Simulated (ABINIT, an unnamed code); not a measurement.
# BaO2 (I4/mmm): G0W0 with ABINIT, start to end, part 2 of 3

Aim: the G0W0 gap of BaO2 (I4/mmm) on LDA, step by step.

ABINIT 10.8.3; LDA and many-body steps on it, plane waves. Known limits of the many-body steps: not at the basis limit; no spin-orbit coupling.

So far. Step 2 (Ground state): The gap is direct, at (0.500, 0.500, 0.500).

## (3) Bands along the symmetry lines

Level of this step: DFT, LDA, plane waves, norm-conserving pseudopotentials (ABINIT).

The cheap functional maps the bands first; the places of the edges decide which points the dearer methods must see.

Contents of run.abi:

```
acell 3*1.0 Angstrom
rprim 
  -1.900800000000 1.900800000000 3.389300000000
  1.900800000000 -1.900800000000 3.389300000000
  1.900800000000 1.900800000000 -3.389300000000
ntypat 2
znucl 56 8
natom 3
typat 1 2 2
xred 
  0.000000000000 0.000000000000 0.000000000000
  0.390700000000 0.390700000000 0.000000000000
  0.609300000000 0.609300000000 0.000000000000
pp_dirpath "pseudos"
pseudos "Ba.upf, O.upf"
ecut 36
iscf -2
irdden 1
kptopt 0
nkpt 76
kpt 
  0.00000000 0.00000000 0.00000000
  0.00000000 0.00000000 0.06250000
  0.00000000 0.00000000 0.12500000
  0.00000000 0.00000000 0.18750000
  0.00000000 0.00000000 0.25000000
  0.00000000 0.00000000 0.31250000
  0.00000000 0.00000000 0.37500000
  0.00000000 0.00000000 0.43750000
  0.00000000 0.00000000 0.50000000
  0.03125000 0.03125000 0.46875000
  0.06250000 0.06250000 0.43750000
  0.09375000 0.09375000 0.40625000
  0.12500000 0.12500000 0.37500000
  0.15625000 0.15625000 0.34375000
  0.18750000 0.18750000 0.31250000
  0.21875000 0.21875000 0.28125000
  0.25000000 0.25000000 0.25000000
  0.21875000 0.28125000 0.21875000
  0.18750000 0.31250000 0.18750000
  0.15625000 0.34375000 0.15625000
  0.12500000 0.37500000 0.12500000
  0.09375000 0.40625000 0.09375000
  0.06250000 0.43750000 0.06250000
  0.03125000 0.46875000 0.03125000
  0.00000000 0.50000000 0.00000000
  0.00000000 0.43750000 0.00000000
  0.00000000 0.37500000 0.00000000
  0.00000000 0.31250000 0.00000000
  0.00000000 0.25000000 0.00000000
  0.00000000 0.18750000 0.00000000
  0.00000000 0.12500000 0.00000000
  0.00000000 0.06250000 0.00000000
  0.00000000 0.00000000 0.00000000
  0.06250000 0.06250000 -0.06250000
  0.12500000 0.12500000 -0.12500000
  0.18750000 0.18750000 -0.18750000
  0.25000000 0.25000000 -0.25000000
  0.31250000 0.31250000 -0.31250000
  0.37500000 0.37500000 -0.37500000
  0.43750000 0.43750000 -0.43750000
  0.50000000 0.50000000 -0.50000000
  0.47857885 0.52142115 -0.47857885
  0.45715770 0.54284230 -0.45715770
  0.43573656 0.56426344 -0.43573656
  0.41431541 0.58568459 -0.41431541
  0.39289426 0.60710574 -0.39289426
  0.37147312 0.62852688 -0.37147312
  0.35005197 0.64994803 -0.35005197
  0.32863082 0.67136918 -0.32863082
  -0.32863082 0.32863082 0.32863082
  -0.28755197 0.28755197 0.28755197
  -0.24647311 0.24647311 0.24647311
  -0.20539426 0.20539426 0.20539426
  -0.16431541 0.16431541 0.16431541
  -0.12323656 0.12323656 0.12323656
  -0.08215770 0.08215770 0.08215770
  -0.04107885 0.04107885 0.04107885
  0.00000000 0.00000000 0.00000000
  0.00000000 0.00000000 0.50000000
  -0.01965771 0.01965771 0.50000000
  -0.03931541 0.03931541 0.50000000
  -0.05897312 0.05897312 0.50000000
  -0.07863083 0.07863083 0.50000000
  -0.09828853 0.09828853 0.50000000
  -0.11794624 0.11794624 0.50000000
  -0.13760394 0.13760394 0.50000000
  -0.15726165 0.15726165 0.50000000
  0.50000000 0.50000000 -0.15726165
  0.50000000 0.50000000 -0.20010394
  0.50000000 0.50000000 -0.24294624
  0.50000000 0.50000000 -0.28578853
  0.50000000 0.50000000 -0.32863082
  0.50000000 0.50000000 -0.37147312
  0.50000000 0.50000000 -0.41431541
  0.50000000 0.50000000 -0.45715771
  0.50000000 0.50000000 -0.50000000
istwfk *1
nband 18
nbdbuf 2
tolwfr 1e-08
nstep 40
prtwf 0
prtvol 0
indata_prefix "in"
outdata_prefix "out"
tmpdata_prefix "tmp"
```

Run with:

```bash
OMP_NUM_THREADS=1 mpirun -n 4 abinit run.abi > log
```

Numbers of over 12 decimals in the logs are rounded to 6 here.

Log:

```text
.Version 10.8.3 of ABINIT. v10.8.2 released Aug 2026.

 Symmetries : space group I4/m m m (#139); Bravais tI (body-center tetrag.)
[... echo of the input left out ...]
== DATASET  1 ==================================================================
-   mpi_nproc: 4, omp_nthreads: 1 (-1 if OMP is not activated)

--- !DatasetInfo
iteration_state: {dtset: 1, }
dimensions: {natom: 3, nkpt: 76, mband: 18, nsppol: 1, nspinor: 1, nspden: 1, mpw: 3438, }
cutoff_energies: {ecut:  36.0, pawecutdg:  -1.0, }
electrons: {nelect:   2.20000000E+01, charge:   0.00000000E+00, occopt:   1.00000000E+00, tsmear:   1.00000000E-02, }

 Real(R)+Recip(G) space primitive vectors, cartesian coordinates (Bohr,Bohr^-1):
 R(1)= -3.5919914  3.5919914  6.4048488  G(1)=  0.0000000  0.1391986  0.0780659
 R(2)=  3.5919914 -3.5919914  6.4048488  G(2)=  0.1391986  0.0000000  0.0780659
 R(3)=  3.5919914  3.5919914 -6.4048488  G(3)=  0.1391986  0.1391986  0.0000000
 Unit cell volume ucvol=  3.3055174E+02 bohr^3
 Angles (23,13,12)=  1.27868841E+02  1.27868841E+02  7.68375972E+01 degrees

 getcut: wavevector=  0.0000  0.0000  0.0000  ngfft=  48  48  48
         ecut(hartree)=     36.000   => boxcut(ratio)=   2.17452

--- Pseudopotential description ------------------------------------------------
- Ba Generated using ONCVPSP code by D. R. Hamann
- 56.00000  10.00000  180309                  znucl, zion, pspdat
12 -1012 2 -1 1912                            pspcod,pspxc,lmax,lloc,mmax
     nproj     2     2     2
  pspatm : epsatm=   25.95172157
         --- l  ekb(1:nproj) -->
             0    6.668455    0.685657
             1    5.046948    0.410312
             2    2.551809    0.419281
 pspatm: atomic psp has been read  and splines computed

- O Generated using ONCVPSP code by D. R. Hamann
-  8.00000   6.00000  201201                  znucl, zion, pspdat
12 -1012 2 -1 926                             pspcod,pspxc,lmax,lloc,mmax
     nproj     2     2     1
  pspatm : epsatm=    6.27558587
         --- l  ekb(1:nproj) -->
[...]
2   -1.033686
 pspatm: atomic psp has been read  and splines computed

--------------------------------------------------------------------------------

================================================================================
 prteigrs : about to open file out_EIG
 Non-SCF case, kpt    1 (  0.00000  0.00000  0.00000), residuals and eigenvalues=
  3.79E-09  9.71E-09  6.21E-09  6.58E-09  4.52E-09  8.60E-09  8.19E-09  3.46E-09
  6.67E-09  1.88E-09  8.59E-09  6.61E-09  3.68E-09  8.33E-09  6.53E-09  6.02E-09
  6.44E-09  4.99E-09
 -7.6813E-01 -5.5559E-01 -3.1823E-01 -2.0323E-01 -2.0320E-01 -2.0320E-01
 -4.0069E-02  6.6884E-02  6.6884E-02  1.5235E-01  1.5235E-01  3.1376E-01
  3.5976E-01  3.7786E-01  4.6108E-01  4.6375E-01  4.8541E-01  4.8541E-01
 Non-SCF case, kpt    2 (  0.00000  0.00000  0.06250), residuals and eigenvalues=
[...]
6.20E-09  1.52E-08
[...]
Non-SCF case, kpt    3 (  0.00000  0.00000  0.12500), residuals and eigenvalues=
[...]
Non-SCF case, kpt   75 (  0.50000  0.50000 -0.45716), residuals and eigenvalues=
[...]
Non-SCF case, kpt   76 (  0.50000  0.50000 -0.50000), residuals and eigenvalues=
[...]
-3.2094E-03  6.7807E-02  6.7807E-02  1.9656E-01  1.9656E-01  2.6989E-01
  3.4996E-01  4.0973E-01  4.9128E-01  5.1287E-01  5.1695E-01  5.1695E-01

--- !ResultsGS
iteration_state: {dtset: 1, }
comment   : Summary of ground state results
lattice_vectors:
- [ -3.5919914,   3.5919914,   6.4048488, ]
- [  3.5919914,  -3.5919914,   6.4048488, ]
- [  3.5919914,   3.5919914,  -6.4048488, ]
lattice_lengths: [   8.17477,    8.17477,    8.17477, ]
lattice_angles: [127.869, 127.869,  76.838, ] # degrees, (23, 13, 12)
lattice_volume:   3.3055174E+02
convergence: {deltae:  0.000E+00, res2:  0.000E+00, residm:  9.955E-09, diffor:  0.000E+00, }
etotal    :  -6.12372375E+01
entropy   :   0.00000000E+00
fermie    :   1.96558163E-01
cartesian_stress_tensor: null
pressure_GPa: null
xred      :
- [  0.0000E+00,   0.0000E+00,   0.0000E+00, Ba]
- [  3.9070E-01,   3.9070E-01,   1.9288E-18,  O]
- [  6.0930E-01,   6.0930E-01,   3.0080E-18,  O]
cartesian_forces: null
force_length_stats: {min: null, max: null, mean: null, }

 Integrated electronic density in atomic spheres:
 ------------------------------------------------
 Atom  Sphere_radius  Integrated_density
[...]
================================================================================

 ----iterations are completed or convergence reached----

 Mean square residual over all n,k,spin=   46.337E-10; max=  99.552E-10
 reduced coordinates (array xred) for    3 atoms
[...]
0.390700000000      0.390700000000      0.000000000000
       0.609300000000      0.609300000000      0.000000000000

 cartesian coordinates (angstrom) at end:
    1      0.000000     0.000000     0.000000
    2     -0.000000     0.000000     2.648399
    3     -0.000000     0.000000     4.130201
 length scales=  1.889726125908  1.889726125908  1.889726125908 bohr
              =  1.000000000000  1.000000000000  1.000000000000 angstroms
 prteigrs : about to open file out_EIG
 Eigenvalues (hartree) for nkpt=  76  k points:
 kpt#   1, nband= 18, wtk=  1.00000, kpt=  0.0000  0.0000  0.0000 (reduced coord)
[...]
kpt#   2, nband= 18, wtk=  1.00000, kpt=  0.0000  0.0000  0.0625 (reduced coord)
[...]
kpt#   3, nband= 18, wtk=  1.00000, kpt=  0.0000  0.0000  0.1250 (reduced coord)
[...]
kpt#  75, nband= 18, wtk=  1.00000, kpt=  0.5000  0.5000 -0.4572 (reduced coord)
[...]
0.51604    0.54298
 kpt#  76, nband= 18, wtk=  1.00000, kpt=  0.5000  0.5000 -0.5000 (reduced coord)
  -0.76105   -0.56007   -0.36604   -0.21354   -0.21354   -0.17242   -0.00321    0.06781
   0.06781    0.19656    0.19656    0.26989    0.34996    0.40973    0.49128    0.51287
   0.51695    0.51695

== END DATASET(S) ==============================================================
================================================================================

 -outvars: echo values of variables after computation  --------
            nband          18
             nkpt          76
          spgroup         139
 [... the other variables as echoed above ...]

 Calculation completed.
```

Numbers from this step:

```yaml
gap: 1.995 eV
k_of_the_valence_top: 0.5, 0.5, -0.5
k_of_the_conduction_bottom: 0.5, 0.5, -0.5
least_direct_gap: 1.995 eV
```

The gap is 1.995 eV, as in the run before at this level.

Electronic bands along the path, in eV, zero at the top of the highest filled band:

```tsv
point	band 8	band 9	band 10	band 11	band 12	band 13	band 14	band 15
Γ	-3.53	-3.53	-1.20	-1.20	3.19	4.44	4.93	7.20
halfway	-4.57	-3.38	-1.82	-0.31	4.79	5.81	6.25	6.55
X	-3.21	-3.14	-2.36	-0.25	4.65	6.30	6.57	7.99
halfway	-3.23	-3.22	-1.99	-0.53	3.94	6.30	6.58	7.03
P	-3.26	-3.26	-1.23	-1.23	3.32	6.44	6.44	6.59
halfway	-3.94	-3.94	-0.88	-0.85	3.18	5.64	6.65	7.21
N	-4.81	-4.65	-0.48	-0.36	2.97	4.88	5.93	7.19
halfway	-4.22	-4.12	-0.92	-0.80	3.86	4.23	6.05	6.57
Γ	-3.53	-3.53	-1.20	-1.20	3.19	4.44	4.93	7.20
halfway	-3.55	-3.55	-0.54	-0.54	2.50	3.07	5.04	7.61
M	-3.50	-3.50	0.00	0.00	2.00	4.17	5.80	8.02
halfway	-3.86	-3.79	-0.07	-0.04	2.70	4.22	6.51	6.72
S	-4.48	-4.35	-0.30	-0.19	4.33	4.39	5.56	7.64
jump to S0	-4.48	-4.35	-0.30	-0.19	4.33	4.39	5.56	7.64
halfway	-4.48	-4.36	-1.01	-0.82	4.77	5.07	5.84	6.97
Γ	-3.53	-3.53	-1.20	-1.20	3.19	4.44	4.93	7.20
jump to X	-3.21	-3.14	-2.36	-0.25	4.65	6.30	6.57	7.99
halfway	-3.43	-3.23	-2.15	-0.23	4.62	6.18	6.87	8.01
R	-4.06	-3.30	-1.61	-0.19	4.53	5.92	6.63	7.40
jump to G	-4.06	-3.30	-1.61	-0.19	4.53	5.92	6.63	7.40
halfway	-4.40	-3.47	-0.29	-0.06	3.37	4.27	6.17	6.82
M	-3.50	-3.50	0.00	0.00	2.00	4.17	5.80	8.02
```

The electronic bands as a text plot (rows in eV, shown from -8.0 to 6.8 only; labels by their first letter):

```
    6.5 |   +++++++++++++++    ++           ++      +   +    ++
    5.9 |   ++         ++  +++++          ++  +  + ++    +++++ ++
    5.3 |  +             ++     ++     +++     +++++ +
    4.7 |++++++++++        ++++  ++++++        ++++++++++++++
    4.0 |  +       +           ++    +    ++++++     +       ++++
    3.4 |++         +++++     +  ++++ + ++    +       ++     +
    2.8 |                +++++       +++     +                +
    2.2 |                              ++++++                  ++
    1.6 |
    1.0 |
    0.3 |
   -0.3 |   ********      *****        ***********      *********
   -0.9 |***        ** ****   *********          *******    *
   -1.5 | ****      ***                                   **
   -2.1 |     ******                                    **
   -2.8 |
   -3.4 |****************         ***********         ***********
   -4.0 | **  **         *     ***          ***     **    *   **
   -4.6 |   **            *****                *****       ***
   -5.2 |           ***********       ********                ***
   -5.8 |     ******           **    *        *****     ******
   -6.5 |*****                   ****              *****
   -7.1 |
   -7.7 |
         Γ        X  P      N      Γ      M   S|S     Γ|XR|G    M
```

## (4) Empty states on the mesh, 4×4×4 mesh, 130 bands

The sums over transitions need many empty states on a uniform mesh; this step solves for them.

Contents of run.abi:

```
acell 3*1.0 Angstrom
rprim 
  -1.900800000000 1.900800000000 3.389300000000
  1.900800000000 -1.900800000000 3.389300000000
  1.900800000000 1.900800000000 -3.389300000000
ntypat 2
znucl 56 8
natom 3
typat 1 2 2
xred 
  0.000000000000 0.000000000000 0.000000000000
  0.390700000000 0.390700000000 0.000000000000
  0.609300000000 0.609300000000 0.000000000000
pp_dirpath "pseudos"
pseudos "Ba.upf, O.upf"
ecut 36
ngkpt 4 4 4
nshiftk 1
shiftk 0 0 0
kptopt 1
chksymbreak 0
irdden 1
istwfk *1
nband 130
prtvol 0
optdriver 6
gwr_task "HDIAGO"
paral_kgb 0
occopt 1
indata_prefix "in"
outdata_prefix "out"
tmpdata_prefix "tmp"
```

Log:

```text
[banner, memory and clock lines left out]
.Version 10.8.3 of ABINIT. v10.8.2 released Aug 2026.

 Symmetries : space group I4/m m m (#139); Bravais tI (body-center tetrag.)
[... echo of the input left out ...]
== DATASET  1 ==================================================================
-   mpi_nproc: 4, omp_nthreads: 1 (-1 if OMP is not activated)

--- !DatasetInfo
iteration_state: {dtset: 1, }
dimensions: {natom: 3, nkpt: 13, mband: 130, nsppol: 1, nspinor: 1, nspden: 1, mpw: 3438, }
cutoff_energies: {ecut:  36.0, pawecutdg:  -1.0, }
electrons: {nelect:   2.20000000E+01, charge:   0.00000000E+00, occopt:   1.00000000E+00, tsmear:   1.00000000E-02, }

.Using double precision arithmetic; gwpc =  8

- Reading GS density from: in_DEN

--- Pseudopotential description ------------------------------------------------
- Ba Generated using ONCVPSP code by D. R. Hamann
- 56.00000  10.00000  180309                  znucl, zion, pspdat
12 -1012 2 -1 1912                            pspcod,pspxc,lmax,lloc,mmax
     nproj     2     2     2
  pspatm : epsatm=   25.95172157
         --- l  ekb(1:nproj) -->
             0    6.668455    0.685657
             1    5.046948    0.410312
             2    2.551809    0.419281
 pspatm: atomic psp has been read  and splines computed

- O Generated using ONCVPSP code by D. R. Hamann
-  8.00000   6.00000  201201                  znucl, zion, pspdat
12 -1012 2 -1 926                             pspcod,pspxc,lmax,lloc,mmax
     nproj     2     2     1
  pspatm : epsatm=    6.27558587
         --- l  ekb(1:nproj) -->
             0    6.026028    0.816167
             1   -4.798959   -1.172522
             2   -1.033686
 pspatm: atomic psp has been read  and splines computed

   8.47063653E+02                                ecore*ucvol(ha*bohr**3)

 Total charge density [el/Bohr^3]
)     Maximum=    1.0242E+00  at reduced coord.    0.5625    0.5625    0.8958
)     Minimum=    6.8018E-04  at reduced coord.    0.0000    0.0000    0.0000
   Integrated=    2.2000E+01

 === KS gaps after direct diagonalization ===
 Direct band gap semiconductor
 Fundamental gap:     1.995 (eV)
   VBM:     5.349 (eV) at k: [ 5.0000E-01,  5.0000E-01,  5.0000E-01]
   CBM:     7.344 (eV) at k: [ 5.0000E-01,  5.0000E-01,  5.0000E-01]
 Direct gap:         1.995 (eV) at k: [ 5.0000E-01,  5.0000E-01,  5.0000E-01]

== END DATASET(S) ==============================================================

 -outvars: echo values of variables after computation  --------
           etotal      0.0000000000E+00
            nband         130
             nkpt          13
          spgroup         139
 [... the other variables as echoed above ...]

 Calculation completed.
```

Numbers from this step:

| Item | Value |
| --- | --- |
| gap | 1.995 eV |
| k of the valence top | 0.5, 0.5, 0.5 |
| k of the conduction bottom | 0.5, 0.5, 0.5 |
| least direct gap | 1.995 eV |
| k points computed | 13 |
| lowest point of the top converged band, above the valence top | 86.8869 eV |

On this mesh the gap is 1.995 eV.

## (5) Screening, 4×4×4 mesh, 56 bands, screening to 114.3 eV

The RPA dielectric matrix is built and inverted for each q.

This step: RPA screening on LDA, plane waves, norm-conserving pseudopotentials.

Edit run.abi of step 4 so:

```diff
@@ -21,10 +21,11 @@
 chksymbreak 0
-irdden 1
 istwfk *1
-nband 130
-prtvol 0
-optdriver 6
-gwr_task "HDIAGO"
-paral_kgb 0
 occopt 1
+irdwfk 1
+optdriver 3
+nband 56
+ecuteps 4.2
+inclvkb 2
+awtr 1
+symchi 1
 indata_prefix "in"
```

Log:

```text
.Version 10.8.3 of ABINIT. v10.8.2 released Aug 2026.

 Symmetries : space group I4/m m m (#139); Bravais tI (body-center tetrag.)
[... echo of the input left out ...]
== DATASET  1 ==================================================================
-   mpi_nproc: 4, omp_nthreads: 1 (-1 if OMP is not activated)

--- !DatasetInfo
iteration_state: {dtset: 1, }
dimensions: {natom: 3, nkpt: 13, mband: 56, nsppol: 1, nspinor: 1, nspden: 1, mpw: 3438, }
cutoff_energies: {ecut:  36.0, pawecutdg:  -1.0, }
electrons: {nelect:   2.20000000E+01, charge:   0.00000000E+00, occopt:   1.00000000E+00, tsmear:   1.00000000E-02, }

 SCREENING: Calculation of the susceptibility and dielectric matrices

 Based on a program developped by R.W. Godby, V. Olevano, G. Onida, and L. Reining.
 Incorporated in ABINIT by V. Olevano, G.-M. Rignanese, and M. Torrent.
.Using double precision arithmetic ; gwpc =  8

[... cell and pseudopotentials left out ...]
--------------------------------------------------------------------------------

 ==== K-mesh for the wavefunctions ====
 Number of points in the irreducible wedge :    13
[... list of points left out ...]
 Together with 16 symmetry operations and time-reversal symmetry
 yields    64 points in the full Brillouin Zone.

 ==== Q-mesh for the screening function ====
 Number of points in the irreducible wedge :    13
[... list of points left out ...]
 Together with 16 symmetry operations and time-reversal symmetry
 yields    64 points in the full Brillouin Zone.

 setmesh: FFT mesh size selected  =    45x   45x   45
          total number of points  =        91125

 vcoul_init : cutoff-mode = AUXILIARY_FUNCTION
 q-points for optical limit:   1
     1)      0.000010    0.000020    0.000030

- screening: taking advantage of time-reversal symmetry
- Maximum band index for partially occupied states nbvw = 11
- Remaining bands to be divided among processors   nbcw = 45
- Number of bands treated by each node ~11

 Number of electrons calculated from density =   22.0000; Expected =   22.0000
 average of density, n =  0.066555
 r_s =    1.5308
 omega_plasma =   24.8855 [eV]

 calculating chi0 at frequencies [eV] :
  1    0.000000E+00    0.000000E+00
  2    0.000000E+00    2.488555E+01

--------------------------------------------------------------------------------
  q-point number  1        q = ( 0.000000, 0.000000, 0.000000) [r.l.u.]
--------------------------------------------------------------------------------
[... chi0 elements left out ...]
 For q-point:  0.000010 0.000020 0.000030
  dielectric constant =   3.4515
  dielectric constant without local fields =   3.8082

  Average fulfillment of the sum rule on Im[epsilon] for q-point    1 :     55.46  [%]
[... wings left out ...]
  q-point number  2        q = ( 0.250000, 0.000000, 0.000000) [r.l.u.]
--------------------------------------------------------------------------------
[... chi0 elements left out ...]
  Average fulfillment of the sum rule on Im[epsilon] for q-point    2 :     73.42  [%]

 [... 11 further q-points ...]
```

Numbers from this step:

```yaml
eps_infinity_with_local_fields_on_this_mesh_along_the_program_s_q_direction: 3.451
the_same_without_local_fields: 3.808
plasma_frequency: 24.89 eV
plane_waves_in_the_screening_matrix: 129
```

Local fields lower ε∞ by 9 %.

(Continued in part 3 of 3.)

[Paths, hosts, dates, memory and timing lines, banners, echoed tables and standing remarks are left out of the program output.]

[Logs are printed without paths, hosts, clocks, repeated set-up lines and the standing remarks that a program may print on its own settings, such as how far it seeks lower states.]

[Runs of the session that timed out or met a known fault of the program may be left out.]

[Hosts, paths, dates, database ids (printed as entryN), source tags and the programs' standing remarks are cut or masked in the printed files.]

[G0W0 gaps are taken among the corrected bands and points alone; a level outside them can change the order at an edge.]

[Where the unnamed code stands beside ABINIT at settings called matched, ABINIT's density can come from a denser mesh and the files from another edition; pairs whose starting gaps differed by over 0.03 eV were left out, so agreement reads better than it is.]
